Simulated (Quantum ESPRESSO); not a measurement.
# GaP (F-43m): converging a phonon run, part 3 of 4

Aim: how the phonons of GaP (F-43m) move with one setting, and at what cost.

Quantum ESPRESSO 7.5; DFT LDA, scalar-relativistic, plane waves, PseudoDojo norm-conserving pseudopotentials.

So far. Step 6 (Modes with the sum rule): The rule moves no optical mode by more than 0.1 cm⁻¹. Step 7 (Modes along a direction of q (1 0 0)): The field moves one mode, from 365 to 395 cm⁻¹; the others stay. The relaxed cell has a = 5.387 Å (conventional setting).

### 11. Zone-centre response, k mesh 6×6×6

It starts from a fresh copy of the ground state of step 10.

The input, ph.in:

```
phonons
&INPUTPH
  prefix = 'x'
  outdir = './tmp'
  fildyn = 's.dyn'
  tr2_ph = 1.0d-18
  epsil  = .true.
/
0.000000000000 0.000000000000 0.000000000000
```

On the command line:

```bash
$ OMP_NUM_THREADS=1 mpirun -n 4 ph.x -nk 4 -in ph.in > ph.out
```

The program printed:

```text
[banners, grids, parts of the stress and lines that vanish by symmetry left out]
[banner, memory and clock lines left out]
Program PHONON v.7.5

[...]
Exchange-correlation= PW
                           (   1   4   0   0   0   0   0)
[...]
kinetic-energy cut-off    =      88.0000  Ry
     charge density cut-off    =     352.0000  Ry
     convergence threshold     =      1.0E-18
[...]
Exchange-correlation= PW
                           (   1   4   0   0   0   0   0)
[...]
q = (   0.0000000   0.0000000   0.0000000 )
     25 Sym.Ops. (with q -> -q+G )
     G cutoff =  924.1157  (  29603 G-vectors)     FFT grid: ( 45, 45, 45)
     number of k points=    16
[...]
Mode symmetry, T_d (-43m)  point group:
[...]
Dielectric constant
[...]
End of electric fields calculation
          Dielectric constant in cartesian axis
          (      13.441606541      -0.000000000      -0.000000000 )
[...]
Ey  (        0.00000        2.02143       -0.00000 )
      Ez  (        0.00000        0.00000        2.02143 )
           atom    2  P     Mean Z*:       -2.46485
      Ex  (       -2.46485        0.00000       -0.00000 )
      Ey  (        0.00000       -2.46485        0.00000 )
      Ez  (       -0.00000        0.00000       -2.46485 )
          Effective charges Sum: Mean:       -0.44342
[...]
Effective charges (d Force / dE) in cartesian axis with asr applied:
           atom    1  Ga    Mean Z*:        2.24314
[...]
atom    2  P     Mean Z*:       -2.24314
[...]
q = (    0.000000000   0.000000000   0.000000000 )
[...]
freq (    1) =       0.055761 [THz] =       1.859974 [cm-1]
     freq (    2) =       0.055761 [THz] =       1.859974 [cm-1]
     freq (    3) =       0.055761 [THz] =       1.859974 [cm-1]
     freq (    4) =      10.961611 [THz] =     365.639997 [cm-1]
     freq (    5) =      10.961611 [THz] =     365.639997 [cm-1]
     freq (    6) =      10.961611 [THz] =     365.639997 [cm-1]
[...]
Mode symmetry, T_d (-43m)  point group:
     freq (   1-   3) =          1.9  [cm-1]   --> T_2  G_15 P_4   I+R
     freq (   4-   6) =        365.6  [cm-1]   --> T_2  G_15 P_4   I+R
```

Run time: 1.9 min. Hardware: 4 MPI ranks of Arm Neoverse V1, shared host.

### 12. Linear response at Γ, k mesh 8×8×8

It starts from a fresh copy of the ground state of step 4.

ph.in is that of step 11.

The program printed:

```text
[banners, grids, parts of the stress and lines that vanish by symmetry left out]
[banner, memory and clock lines left out]
Program PHONON v.7.5

[...]
Exchange-correlation= PW
                           (   1   4   0   0   0   0   0)
[...]
kinetic-energy cut-off    =      88.0000  Ry
     charge density cut-off    =     352.0000  Ry
     convergence threshold     =      1.0E-18
[...]
Exchange-correlation= PW
                           (   1   4   0   0   0   0   0)
[...]
q = (   0.0000000   0.0000000   0.0000000 )
     25 Sym.Ops. (with q -> -q+G )
     G cutoff =  924.1157  (  29603 G-vectors)     FFT grid: ( 45, 45, 45)
     number of k points=    29
[...]
Mode symmetry, T_d (-43m)  point group:
[...]
Dielectric constant
[...]
End of electric fields calculation
          Dielectric constant in cartesian axis
          (      11.587027039      -0.000000000       0.000000000 )
[...]
Ey  (        0.00000        2.04118        0.00000 )
      Ez  (       -0.00000       -0.00000        2.04118 )
           atom    2  P     Mean Z*:       -2.16044
      Ex  (       -2.16044       -0.00000        0.00000 )
      Ey  (       -0.00000       -2.16044        0.00000 )
      Ez  (        0.00000        0.00000       -2.16044 )
          Effective charges Sum: Mean:       -0.11926
[...]
Effective charges (d Force / dE) in cartesian axis with asr applied:
           atom    1  Ga    Mean Z*:        2.10081
[...]
atom    2  P     Mean Z*:       -2.10081
[...]
q = (    0.000000000   0.000000000   0.000000000 )
[...]
freq (    1) =       0.094257 [THz] =       3.144084 [cm-1]
     freq (    2) =       0.094257 [THz] =       3.144084 [cm-1]
     freq (    3) =       0.094257 [THz] =       3.144084 [cm-1]
     freq (    4) =      10.950761 [THz] =     365.278079 [cm-1]
     freq (    5) =      10.950761 [THz] =     365.278079 [cm-1]
     freq (    6) =      10.950761 [THz] =     365.278079 [cm-1]
[...]
Mode symmetry, T_d (-43m)  point group:
     freq (   1-   3) =          3.1  [cm-1]   --> T_2  G_15 P_4   I+R
     freq (   4-   6) =        365.3  [cm-1]   --> T_2  G_15 P_4   I+R
```

It took 3.6 min on 4 MPI ranks.

The highest optical mode without the LO-TO term lies at 365.3 cm⁻¹, -0.4 from the run before.

### 13. Ground state, k mesh 10×10×10

The input, scf.in:

```
&CONTROL
  calculation = 'scf'
  prefix      = 'x'
  outdir      = './tmp'
  pseudo_dir  = './pseudo'
  tprnfor     = .true.
  tstress     = .true.
/
&SYSTEM
  ibrav       = 2
  celldm(1)   = 10.18056104
  nat         = 2
  ntyp        = 2
  ecutwfc     = 88.0
  occupations = 'fixed'
  nbnd        = 11
/
&ELECTRONS
  conv_thr         = 1.0d-12
  mixing_beta      = 0.7
  electron_maxstep = 100
/
ATOMIC_SPECIES
 Ga     69.7230  Ga.upf
 P      30.9738  P.upf
ATOMIC_POSITIONS crystal
 Ga     0.000000000   0.000000000   0.000000000
 P      0.250000000   0.250000000   0.250000000
K_POINTS automatic
 10 10 10 0 0 0
```

On the command line:

```bash
$ OMP_NUM_THREADS=1 mpirun -n 4 pw.x -nk 4 -in scf.in > scf.out
```

The program printed:

```text
[banners, grids, parts of the stress and lines that vanish by symmetry left out]
[banner, memory and clock lines left out]
Program PWSCF v.7.5

[...]
kinetic-energy cutoff     =      88.0000  Ry
     charge density cutoff     =     352.0000  Ry
     scf convergence threshold =      1.0E-12
[...]
Exchange-correlation= SLA  PW   NOGX NOGC
                           (   1   4   0   0   0   0   0)
[...]
24 Sym. Ops. (no inversion) found
[...]
number of k points=    47
[...]
End of self-consistent calculation
[...]
highest occupied, lowest unoccupied level (ev):     7.8249    9.2308
!    total energy              =    -166.69887092 Ry
[...]
convergence has been achieved in  10 iterations
[...]
atom    1 type  1   force =    -0.00000000   -0.00000000    0.00000000
     atom    2 type  2   force =     0.00000000    0.00000000   -0.00000000
     Total force =     0.000000     Total SCF correction =     0.000000
[...]
total   stress  (Ry/bohr**3)                   (kbar)     P=        0.03
[...]
XML data file, charge density, pseudopotentials, collected wavefunctions
```

Run time: 13 s. Hardware: 4 MPI ranks; 52 s of CPU time.

### 14. Linear response at Γ, k mesh 10×10×10

It starts from a fresh copy of the ground state of step 13.

ph.in is that of step 12.

On the command line:

```bash
$ OMP_NUM_THREADS=1 mpirun -n 4 ph.x -nk 4 -in ph.in > ph.out
```

The program printed:

```text
[banners, grids, parts of the stress and lines that vanish by symmetry left out]
[banner, memory and clock lines left out]
Program PHONON v.7.5

[...]
Exchange-correlation= PW
                           (   1   4   0   0   0   0   0)
[...]
kinetic-energy cut-off    =      88.0000  Ry
     charge density cut-off    =     352.0000  Ry
     convergence threshold     =      1.0E-18
[...]
Exchange-correlation= PW
                           (   1   4   0   0   0   0   0)
[...]
q = (   0.0000000   0.0000000   0.0000000 )
     25 Sym.Ops. (with q -> -q+G )
     G cutoff =  924.1157  (  29603 G-vectors)     FFT grid: ( 45, 45, 45)
     number of k points=    47
[...]
Mode symmetry, T_d (-43m)  point group:
[...]
Dielectric constant
[...]
End of electric fields calculation
          Dielectric constant in cartesian axis
          (      10.993582853       0.000000000       0.000000000 )
[...]
Ey  (        0.00000        2.04517        0.00000 )
      Ez  (       -0.00000       -0.00000        2.04517 )
           atom    2  P     Mean Z*:       -2.07941
      Ex  (       -2.07941        0.00000        0.00000 )
      Ey  (        0.00000       -2.07941       -0.00000 )
      Ez  (        0.00000        0.00000       -2.07941 )
          Effective charges Sum: Mean:       -0.03424
[...]
Effective charges (d Force / dE) in cartesian axis with asr applied:
           atom    1  Ga    Mean Z*:        2.06229
[...]
atom    2  P     Mean Z*:       -2.06229
[...]
q = (    0.000000000   0.000000000   0.000000000 )
[...]
freq (    1) =       0.085531 [THz] =       2.853003 [cm-1]
     freq (    2) =       0.085531 [THz] =       2.853003 [cm-1]
     freq (    3) =       0.085531 [THz] =       2.853003 [cm-1]
     freq (    4) =      10.948266 [THz] =     365.194855 [cm-1]
     freq (    5) =      10.948266 [THz] =     365.194855 [cm-1]
     freq (    6) =      10.948266 [THz] =     365.194855 [cm-1]
[...]
Mode symmetry, T_d (-43m)  point group:
     freq (   1-   3) =          2.9  [cm-1]   --> T_2  G_15 P_4   I+R
     freq (   4-   6) =        365.2  [cm-1]   --> T_2  G_15 P_4   I+R
```

It took 5.5 min on 4 MPI ranks; 22 min of CPU time.

The highest optical mode without the LO-TO term lies at 365.2 cm⁻¹, -0.1 from the run before.

### 15. Ground state, k mesh 12×12×12

Changes to scf.in since step 13:

```diff
@@ -29,2 +29,2 @@
 K_POINTS automatic
- 10 10 10 0 0 0
+ 12 12 12 0 0 0
```

On the command line:

```bash
$ OMP_NUM_THREADS=1 mpirun -n 4 pw.x -nk 4 -in scf.in > scf.out
```

The program printed:

```text
[banners, grids, parts of the stress and lines that vanish by symmetry left out]
[banner, memory and clock lines left out]
Program PWSCF v.7.5

[...]
kinetic-energy cutoff     =      88.0000  Ry
     charge density cutoff     =     352.0000  Ry
     scf convergence threshold =      1.0E-12
[...]
Exchange-correlation= SLA  PW   NOGX NOGC
                           (   1   4   0   0   0   0   0)
[...]
24 Sym. Ops. (no inversion) found
[...]
number of k points=    72
[...]
End of self-consistent calculation
[...]
highest occupied, lowest unoccupied level (ev):     7.8246    9.2173
!    total energy              =    -166.69890169 Ry
[...]
convergence has been achieved in  10 iterations
[...]
atom    1 type  1   force =     0.00000000    0.00000000    0.00000000
     atom    2 type  2   force =     0.00000000    0.00000000    0.00000000
     Total force =     0.000000     Total SCF correction =     0.000000
[...]
total   stress  (Ry/bohr**3)                   (kbar)     P=        0.05
[...]
XML data file, charge density, pseudopotentials, collected wavefunctions
```

The job ended after 19 s (4 MPI ranks; 77 s of CPU time).

### 16. Zone-centre response, k mesh 12×12×12

It starts from a fresh copy of the ground state of step 15.

ph.in is that of step 14.

On the command line:

```bash
$ OMP_NUM_THREADS=1 mpirun -n 4 ph.x -nk 4 -in ph.in > ph.out
```

The program printed:

```text
[banners, grids, parts of the stress and lines that vanish by symmetry left out]
[banner, memory and clock lines left out]
Program PHONON v.7.5

[...]
Exchange-correlation= PW
                           (   1   4   0   0   0   0   0)
[...]
kinetic-energy cut-off    =      88.0000  Ry
     charge density cut-off    =     352.0000  Ry
     convergence threshold     =      1.0E-18
[...]
Exchange-correlation= PW
                           (   1   4   0   0   0   0   0)
[...]
q = (   0.0000000   0.0000000   0.0000000 )
     25 Sym.Ops. (with q -> -q+G )
     G cutoff =  924.1157  (  29603 G-vectors)     FFT grid: ( 45, 45, 45)
     number of k points=    72
[...]
Mode symmetry, T_d (-43m)  point group:
[...]
Dielectric constant
[...]
End of electric fields calculation
          Dielectric constant in cartesian axis
          (      10.790142895       0.000000000      -0.000000000 )
[...]
Ey  (       -0.00000        2.04593        0.00000 )
      Ez  (       -0.00000        0.00000        2.04593 )
           atom    2  P     Mean Z*:       -2.05625
      Ex  (       -2.05625        0.00000        0.00000 )
      Ey  (        0.00000       -2.05625        0.00000 )
      Ez  (        0.00000        0.00000       -2.05625 )
          Effective charges Sum: Mean:       -0.01033
[...]
Effective charges (d Force / dE) in cartesian axis with asr applied:
           atom    1  Ga    Mean Z*:        2.05109
[...]
atom    2  P     Mean Z*:       -2.05109
[...]
q = (    0.000000000   0.000000000   0.000000000 )
[...]
freq (    1) =       0.079365 [THz] =       2.647327 [cm-1]
     freq (    2) =       0.079365 [THz] =       2.647327 [cm-1]
     freq (    3) =       0.079365 [THz] =       2.647327 [cm-1]
     freq (    4) =      10.947497 [THz] =     365.169209 [cm-1]
     freq (    5) =      10.947497 [THz] =     365.169209 [cm-1]
     freq (    6) =      10.947497 [THz] =     365.169209 [cm-1]
[...]
Mode symmetry, T_d (-43m)  point group:
     freq (   1-   3) =          2.6  [cm-1]   --> T_2  G_15 P_4   I+R
     freq (   4-   6) =        365.2  [cm-1]   --> T_2  G_15 P_4   I+R
```

It took 8.3 min on 4 MPI ranks.

The highest optical mode without the LO-TO term lies at 365.2 cm⁻¹, -0.0 from the run before.

### 17. Ground state, k mesh 14×14×14

Changes to scf.in since step 15:

```diff
@@ -29,2 +29,2 @@
 K_POINTS automatic
- 12 12 12 0 0 0
+ 14 14 14 0 0 0
```

On the command line:

```bash
$ OMP_NUM_THREADS=1 mpirun -n 4 pw.x -nk 4 -in scf.in > scf.out
```

The program printed:

```text
[banners, grids, parts of the stress and lines that vanish by symmetry left out]
[banner, memory and clock lines left out]
Program PWSCF v.7.5

[...]
kinetic-energy cutoff     =      88.0000  Ry
     charge density cutoff     =     352.0000  Ry
     scf convergence threshold =      1.0E-12
[...]
Exchange-correlation= SLA  PW   NOGX NOGC
                           (   1   4   0   0   0   0   0)
[...]
24 Sym. Ops. (no inversion) found
[...]
number of k points=   104
[...]
End of self-consistent calculation
[...]
highest occupied, lowest unoccupied level (ev):     7.8245    9.2144
!    total energy              =    -166.69890804 Ry
[...]
convergence has been achieved in  11 iterations
[...]
atom    1 type  1   force =     0.00000000    0.00000000   -0.00000000
     atom    2 type  2   force =     0.00000000   -0.00000000    0.00000000
     Total force =     0.000000     Total SCF correction =     0.000000
[...]
total   stress  (Ry/bohr**3)                   (kbar)     P=        0.06
[...]
XML data file, charge density, pseudopotentials, collected wavefunctions
```

Wall time 29 s (4 MPI ranks); 1.9 min of CPU time.

### 18. Zone-centre response, k mesh 14×14×14

It starts from a fresh copy of the ground state of step 17.

ph.in is that of step 16.

On the command line:

```bash
$ OMP_NUM_THREADS=1 mpirun -n 4 ph.x -nk 4 -in ph.in > ph.out
```

The program printed:

```text
[banners, grids, parts of the stress and lines that vanish by symmetry left out]
[banner, memory and clock lines left out]
Program PHONON v.7.5

[...]
Exchange-correlation= PW
                           (   1   4   0   0   0   0   0)
[...]
kinetic-energy cut-off    =      88.0000  Ry
     charge density cut-off    =     352.0000  Ry
     convergence threshold     =      1.0E-18
[...]
Exchange-correlation= PW
                           (   1   4   0   0   0   0   0)
[...]
q = (   0.0000000   0.0000000   0.0000000 )
     25 Sym.Ops. (with q -> -q+G )
     G cutoff =  924.1157  (  29603 G-vectors)     FFT grid: ( 45, 45, 45)
     number of k points=   104
[...]
Mode symmetry, T_d (-43m)  point group:
[...]
Dielectric constant
[...]
End of electric fields calculation
          Dielectric constant in cartesian axis
          (      10.717561505      -0.000000000      -0.000000000 )
[...]
Ey  (        0.00000        2.04605        0.00000 )
      Ez  (       -0.00000        0.00000        2.04605 )
           atom    2  P     Mean Z*:       -2.04929
      Ex  (       -2.04929       -0.00000        0.00000 )
      Ey  (       -0.00000       -2.04929        0.00000 )
      Ez  (       -0.00000       -0.00000       -2.04929 )
          Effective charges Sum: Mean:       -0.00323
[...]
Effective charges (d Force / dE) in cartesian axis with asr applied:
           atom    1  Ga    Mean Z*:        2.04767
[...]
atom    2  P     Mean Z*:       -2.04767
[...]
q = (    0.000000000   0.000000000   0.000000000 )
[...]
freq (    1) =       0.078178 [THz] =       2.607722 [cm-1]
     freq (    2) =       0.078178 [THz] =       2.607722 [cm-1]
     freq (    3) =       0.078178 [THz] =       2.607722 [cm-1]
     freq (    4) =      10.947258 [THz] =     365.161215 [cm-1]
     freq (    5) =      10.947258 [THz] =     365.161215 [cm-1]
     freq (    6) =      10.947258 [THz] =     365.161215 [cm-1]
[...]
Mode symmetry, T_d (-43m)  point group:
     freq (   1-   3) =          2.6  [cm-1]   --> T_2  G_15 P_4   I+R
     freq (   4-   6) =        365.2  [cm-1]   --> T_2  G_15 P_4   I+R
```

Wall time 12 min (4 MPI ranks).

The highest optical mode without the LO-TO term lies at 365.2 cm⁻¹, -0.0 from the run before.

### 19. Self-consistent run for the response, k mesh 16×16×16

Changes to scf.in since step 17:

```diff
@@ -29,2 +29,2 @@
 K_POINTS automatic
- 14 14 14 0 0 0
+ 16 16 16 0 0 0
```

On the command line:

```bash
$ OMP_NUM_THREADS=1 mpirun -n 4 pw.x -nk 4 -in scf.in > scf.out
```

The program printed:

```text
[banners, grids, parts of the stress and lines that vanish by symmetry left out]
[banner, memory and clock lines left out]
Program PWSCF v.7.5

[...]
kinetic-energy cutoff     =      88.0000  Ry
     charge density cutoff     =     352.0000  Ry
     scf convergence threshold =      1.0E-12
[...]
Exchange-correlation= SLA  PW   NOGX NOGC
                           (   1   4   0   0   0   0   0)
[...]
24 Sym. Ops. (no inversion) found
[...]
number of k points=   145
[...]
c_bands:  1 eigenvalues not converged
[...]
End of self-consistent calculation
[...]
highest occupied, lowest unoccupied level (ev):     7.8245    9.2157
!    total energy              =    -166.69890942 Ry
[...]
convergence has been achieved in  11 iterations
[...]
atom    1 type  1   force =    -0.00000000   -0.00000000   -0.00000000
     atom    2 type  2   force =     0.00000000   -0.00000000    0.00000000
     Total force =     0.000000     Total SCF correction =     0.000000
[...]
total   stress  (Ry/bohr**3)                   (kbar)     P=        0.06
[...]
XML data file, charge density, pseudopotentials, collected wavefunctions
```

The job ended after 41 s (4 MPI ranks; 2.7 min of CPU time).

[end of part 3 of 4]

[Host names and launcher messages were left out of these logs when they were recorded.]

[Logs are printed without paths, hosts, clocks, repeated set-up lines and the standing remarks that a program may print on its own settings, such as how far it seeks lower states.]

[Hosts, paths, dates, database ids (printed as entryN), source tags and the programs' standing remarks are cut or masked in the printed files.]
